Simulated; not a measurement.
# Magnetic state of EuGe3Ir from several starts

A self-consistent run ends on one state, which hangs on the start. Several orders of EuGe3Ir are therefore started and their energies compared.

Method: PBEsol; plane-wave spin-polarised DFT, collinear, default PAW files, self-consistent single point.

Report form: the programs' logs are mostly left out.

In doubt: couplings from runs with rigid moments are approximate, which bears on exchange couplings and what follows from them.

## (1) Set-up

Symmetry: I4mm, No. 107, tetragonal system. Conventional cell: a = 4.472 Å, b = 4.472 Å, c = 10.135 Å, α = 90.00°, β = 90.00°, γ = 90.00°. Eu has 12 Ge at 3.28 to 3.42 Å and 5 Ir at 3.52 Å nearest. Nearest to Ge lie 2 Ir at 2.47 Å and 6 Ge at 2.77 to 3.16 Å and 4 Eu at 3.34 to 3.42 Å. Ge has 1 Ir at 2.40 Å and 4 Ge at 2.77 Å and 4 Eu at 3.28 Å nearest. Nearest to Ir lie 5 Ge at 2.40 to 2.47 Å and 5 Eu at 3.52 Å. Farther neighbours are not listed.

## (2) Order 1, typed as ferro +

A self-consistent run from these starting moments shows which magnetic state they lead to.

All moments start parallel, the simplest order.

Input file input.yaml:

```yaml
crystal:
  lattice:
    - [-2.236154, 2.236154, 5.067373]
    - [2.236154, -2.236154, 5.067373]
    - [2.236154, 2.236154, -5.067373]
  atoms:
    - { symbol: Eu, position: [0.000351, 0.000351, 0.0], spin: 7.0 }
    - { symbol: Ge, position: [0.245076, 0.745076, 0.5] }
    - { symbol: Ge, position: [0.745076, 0.245076, 0.5] }
    - { symbol: Ge, position: [0.584381, 0.584381, 0.0] }
    - { symbol: Ir, position: [0.347716, 0.347716, 0.0] }
magnetization:
  spin_polarized: true
kpoints:
  mp_grid: { grid: [10, 10, 10] }
hamiltonian:
  xc: pbesol
scf:
  occupations: { method: fermi_dirac, width: 0.05 }
  lower_state_search: "off"
checkpoint:
  write: ground.run
  compress: false
  write_wavefunctions: false
  write_every: 100000
```

The run is started by

```
$ dft run input.yaml --threads 4 --pin off --max-ram 8192MiB --backend cpu --events-out ev --progress --plain --runs-dir out
```

Wall time 76 s (4 threads of Arm Neoverse V1, shared host); peak memory 0.93 GiB; 4.8 min of CPU time.

Site moment by atom:

```
atom  site moment (μB)
 Eu1              6.69
 Ge2             -0.01
 Ge3             -0.01
 Ge4             -0.01
 Ir5             -0.03
```

The run ends ferromagnetic, with moments up to 6.69 μB.

## (3) Run 2 (antiferro q=(0,0,1/2) +−)

Wavevectors q are in fractions of the reciprocal vectors of the first cell as typed.

Opposed moments come next; the k mesh has the same density, so that energies compare.

The cell is doubled to 10 atoms to hold this order.

input.yaml, the sections that differ from step 2:

```yaml
crystal:
  lattice:
    - [-2.236154, 2.236154, 5.067373]
    - [2.236154, -2.236154, 5.067373]
    - [4.472308, 4.472308, -10.134746]
  atoms:
    - { symbol: Eu, position: [0.000351, 0.000351, 0.0], spin: 7.0 }
    - { symbol: Eu, position: [0.000351, 0.000351, 0.5], spin: -7.0 }
    - { symbol: Ge, position: [0.245076, 0.745076, 0.25] }
    - { symbol: Ge, position: [0.245076, 0.745076, 0.75] }
    - { symbol: Ge, position: [0.745076, 0.245076, 0.25] }
    - { symbol: Ge, position: [0.745076, 0.245076, 0.75] }
    - { symbol: Ge, position: [0.584381, 0.584381, 0.0] }
    - { symbol: Ge, position: [0.584381, 0.584381, 0.5] }
    - { symbol: Ir, position: [0.347716, 0.347716, 0.0] }
    - { symbol: Ir, position: [0.347716, 0.347716, 0.5] }
kpoints:
  mp_grid: { grid: [10, 10, 5] }
# magnetization, hamiltonian, scf, checkpoint: as in step 2
```

It took 1.9 min on 4 threads; peak memory 2.2 GiB.

Site moment by atom:

```
atom  site moment (μB)
 Eu1              6.70
 Eu2             -6.70
 Ge3              0.00
 Ge4              0.00
 Ge5              0.00
 Ge6              0.00
 Ge7              0.00
 Ge8              0.00
 Ir9             -0.01
Ir10              0.01
```

The run ends antiferromagnetic, with moments up to 6.70 μB, 0.465 meV an atom below the first run in free energy.

## (4) Order 3, typed as antiferro q=(0,1/2,0) +−

The density is converged from the given moments; the state reached depends on that start.

The cell is doubled to 10 atoms to hold this order.

This run holds the same structure in another cell (b 5.973 → 11.946 Å, c 11.946 → 5.973 Å).

input.yaml, the sections that differ from step 3:

```yaml
crystal:
  lattice:
    - [-2.236154, 2.236154, 5.067373]
    - [4.472308, -4.472308, 10.134746]
    - [2.236154, 2.236154, -5.067373]
  atoms:
    - { symbol: Eu, position: [0.000351, 0.0001755, 0.0], spin: 7.0 }
    - { symbol: Eu, position: [0.000351, 0.5001755, 0.0], spin: -7.0 }
    - { symbol: Ge, position: [0.245076, 0.372538, 0.5] }
    - { symbol: Ge, position: [0.245076, 0.872538, 0.5] }
    - { symbol: Ge, position: [0.745076, 0.122538, 0.5] }
    - { symbol: Ge, position: [0.745076, 0.622538, 0.5] }
    - { symbol: Ge, position: [0.584381, 0.2921905, 0.0] }
    - { symbol: Ge, position: [0.584381, 0.7921905, 0.0] }
    - { symbol: Ir, position: [0.347716, 0.173858, 0.0] }
    - { symbol: Ir, position: [0.347716, 0.673858, 0.0] }
kpoints:
  mp_grid: { grid: [10, 5, 10] }
# magnetization, hamiltonian, scf, checkpoint: as in step 3
```

The job ended after 3.1 min (4 threads; peak memory 3 GiB).

Site moment by atom:

```csv
atom,site moment (μB)
Eu1,6.70
Eu2,-6.70
Ge3,0.00
Ge4,0.00
Ge5,-0.01
Ge6,0.01
Ge7,0.00
Ge8,0.00
Ir9,0.00
Ir10,0.00
```

The run ends antiferromagnetic, with moments up to 6.70 μB, 1.15 meV an atom below the first run in free energy.

## (5) Start 4: antiferro q=(1/2,1/2,1/2) +−

The cell is doubled to 10 atoms to hold this order.

This run holds the same structure in another cell (a 5.973 → 11.946 Å, b 11.946 → 10.135 Å, c 5.973 → 4.472 Å, α 136.0 → 90.0°, β 136.0 → 68.0°, γ 63.9 → 32.0°).

input.yaml, the sections that differ from step 4:

```yaml
crystal:
  lattice:
    - [-4.472308, 4.472308, 10.134746]
    - [0.0, 0.0, 10.134746]
    - [0.0, 4.472308, 0.0]
  atoms:
    - { symbol: Eu, position: [0.0, 0.000351, 0.0], spin: 7.0 }
    - { symbol: Eu, position: [0.5, 0.000351, 0.0], spin: -7.0 }
    - { symbol: Ge, position: [0.5, 0.745076, 0.5] }
    - { symbol: Ge, position: [0.0, 0.745076, 0.5] }
    - { symbol: Ge, position: [0.0, 0.245076, 0.5] }
    - { symbol: Ge, position: [0.5, 0.245076, 0.5] }
    - { symbol: Ge, position: [0.0, 0.584381, 0.0] }
    - { symbol: Ge, position: [0.5, 0.584381, 0.0] }
    - { symbol: Ir, position: [0.0, 0.347716, 0.0] }
    - { symbol: Ir, position: [0.5, 0.347716, 0.0] }
kpoints:
  mp_grid: { grid: [5, 10, 10] }
# magnetization, hamiltonian, scf, checkpoint: as in step 4
```

The job ended after 82 s (4 threads; peak memory 1.7 GiB).

The run ends antiferromagnetic, with moments up to 6.70 μB, 1.02 meV an atom below the first run in free energy.

## (6) Ranking

Lowest of the starts tried; no proof of the ground state. Ranking, by row:

```csv
typed order,final state,order kept,energy over the lowest (meV an atom),energy (meV a magnetic atom),largest moment (μB),net moment (μB a cell),atoms
"antiferro q=(0,1/2,0) +-",antiferromagnetic,yes,0,0,6.699,0,10
"antiferro q=(1/2,1/2,1/2) +-",antiferromagnetic,yes,0.13,0.652,6.696,0,10
"antiferro q=(0,0,1/2) +-",antiferromagnetic,yes,0.681,3.406,6.698,0,10
ferro +,ferromagnetic,yes,1.146,5.732,6.687,6.738,5
```

## (7) Against a Heisenberg model

Couplings from a run on the lowest state (rigid moments), for some of the shells:

| pair | distance (Å) | mean J (meV) | range within the shell (meV) |
| --- | --- | --- | --- |
| Eu–Eu | 4.47 | 0.139 | 0.025 |
| Eu–Eu | 5.97 | -0.0657 | 0.0051 |
| Eu–Eu | 6.32 | -0.423 | 0 |
| Eu–Eu | 8.70 | -0.131 | 0 |
| Eu–Eu | 8.94 | 0.0324 | 0 |
| Eu–Eu | 10.00 | -0.0312 | 0 |
| Eu–Eu | 10.13 | -0.0274 | 0 |
| Eu–Eu | 10.76 | -0.0563 | 0 |

With E = −Σ J e·e over ordered pairs, summed pair by pair out to 11.08 Å, the orders cost (meV a magnetic atom):

```
                 typed order  self-consistent  from the couplings
    antiferro q=(0,1/2,0) +-              0.0                 0.0
antiferro q=(1/2,1/2,1/2) +-              0.7                 0.6
    antiferro q=(0,0,1/2) +-              3.4                 3.5
                     ferro +              5.7                 6.8
```

## (8) Summary of results

```json
{
 "lowest state found": "antiferromagnetic (typed antiferro q=(0,1/2,0) +−)",
 "largest site moment in that state": "6.70 μB",
 "net moment a cell in that state": "0 μB",
 "next state": "antiferromagnetic, 0.652 meV a magnetic atom higher"
}
```

What this shows: Of the runs that finished, the antiferromagnetic state from the start «antiferro q=(0,1/2,0) +−» lies lowest, with moments up to 6.70 μB, 0.65 meV a magnetic atom below the next, another antiferromagnetic state. The two lowest states lie so close that the mesh, the functional or spin–orbit coupling could swap them. The moments on Eu change by no more than 1 % between the orders, so they keep their size. A coupling run on the lowest state with moments reads a negative rotation (-2.3 meV a cell at q = (0.17, -0.50, -0.17) of its cell, a point of a coarse mesh), so another order, collinear or not, may lie lower; for orders in the ranking the self-consistent energies outweigh this reading. The couplings rank the orders as the self-consistent runs do; the largest miss is 1.05 meV, on an order at 5.73 meV. These are free energies at a smearing of 0.05 eV.

**Limits.** Only free energies at a smearing of 0.05 eV are compared; with states at the Fermi level the differences shift at zero width. Only the starts of this study were tried, which is no proof of the ground state: further patterns and wavevectors are not in the ranking. The cell is a computed entry of a database, at its computed volume; whether it is the phase that this substance takes at low temperature was not checked, so the results belong to this structure alone. The program's own search for lower states was off in the run that this rests on. Without a U the 4f levels lie too near the Fermi level, which distorts moments, couplings and any orbital moment. The 4f shell is half filled, so it carries no orbital moment to first order.

[Logs and program files are shortened in this print: banners, set-up blocks, solver, clock and traceback lines can be left out without a mark of their own.]

[Logs are printed without paths, hosts, clocks, repeated set-up lines and the standing remarks that a program may print on its own settings, such as how far it seeks lower states.]

[Hosts, paths, dates, database ids (printed as entryN), source tags and the programs' standing remarks are cut or masked in the printed files.]

[Where a cell is said to come from a database of computed structures, the database is the Materials Project.]
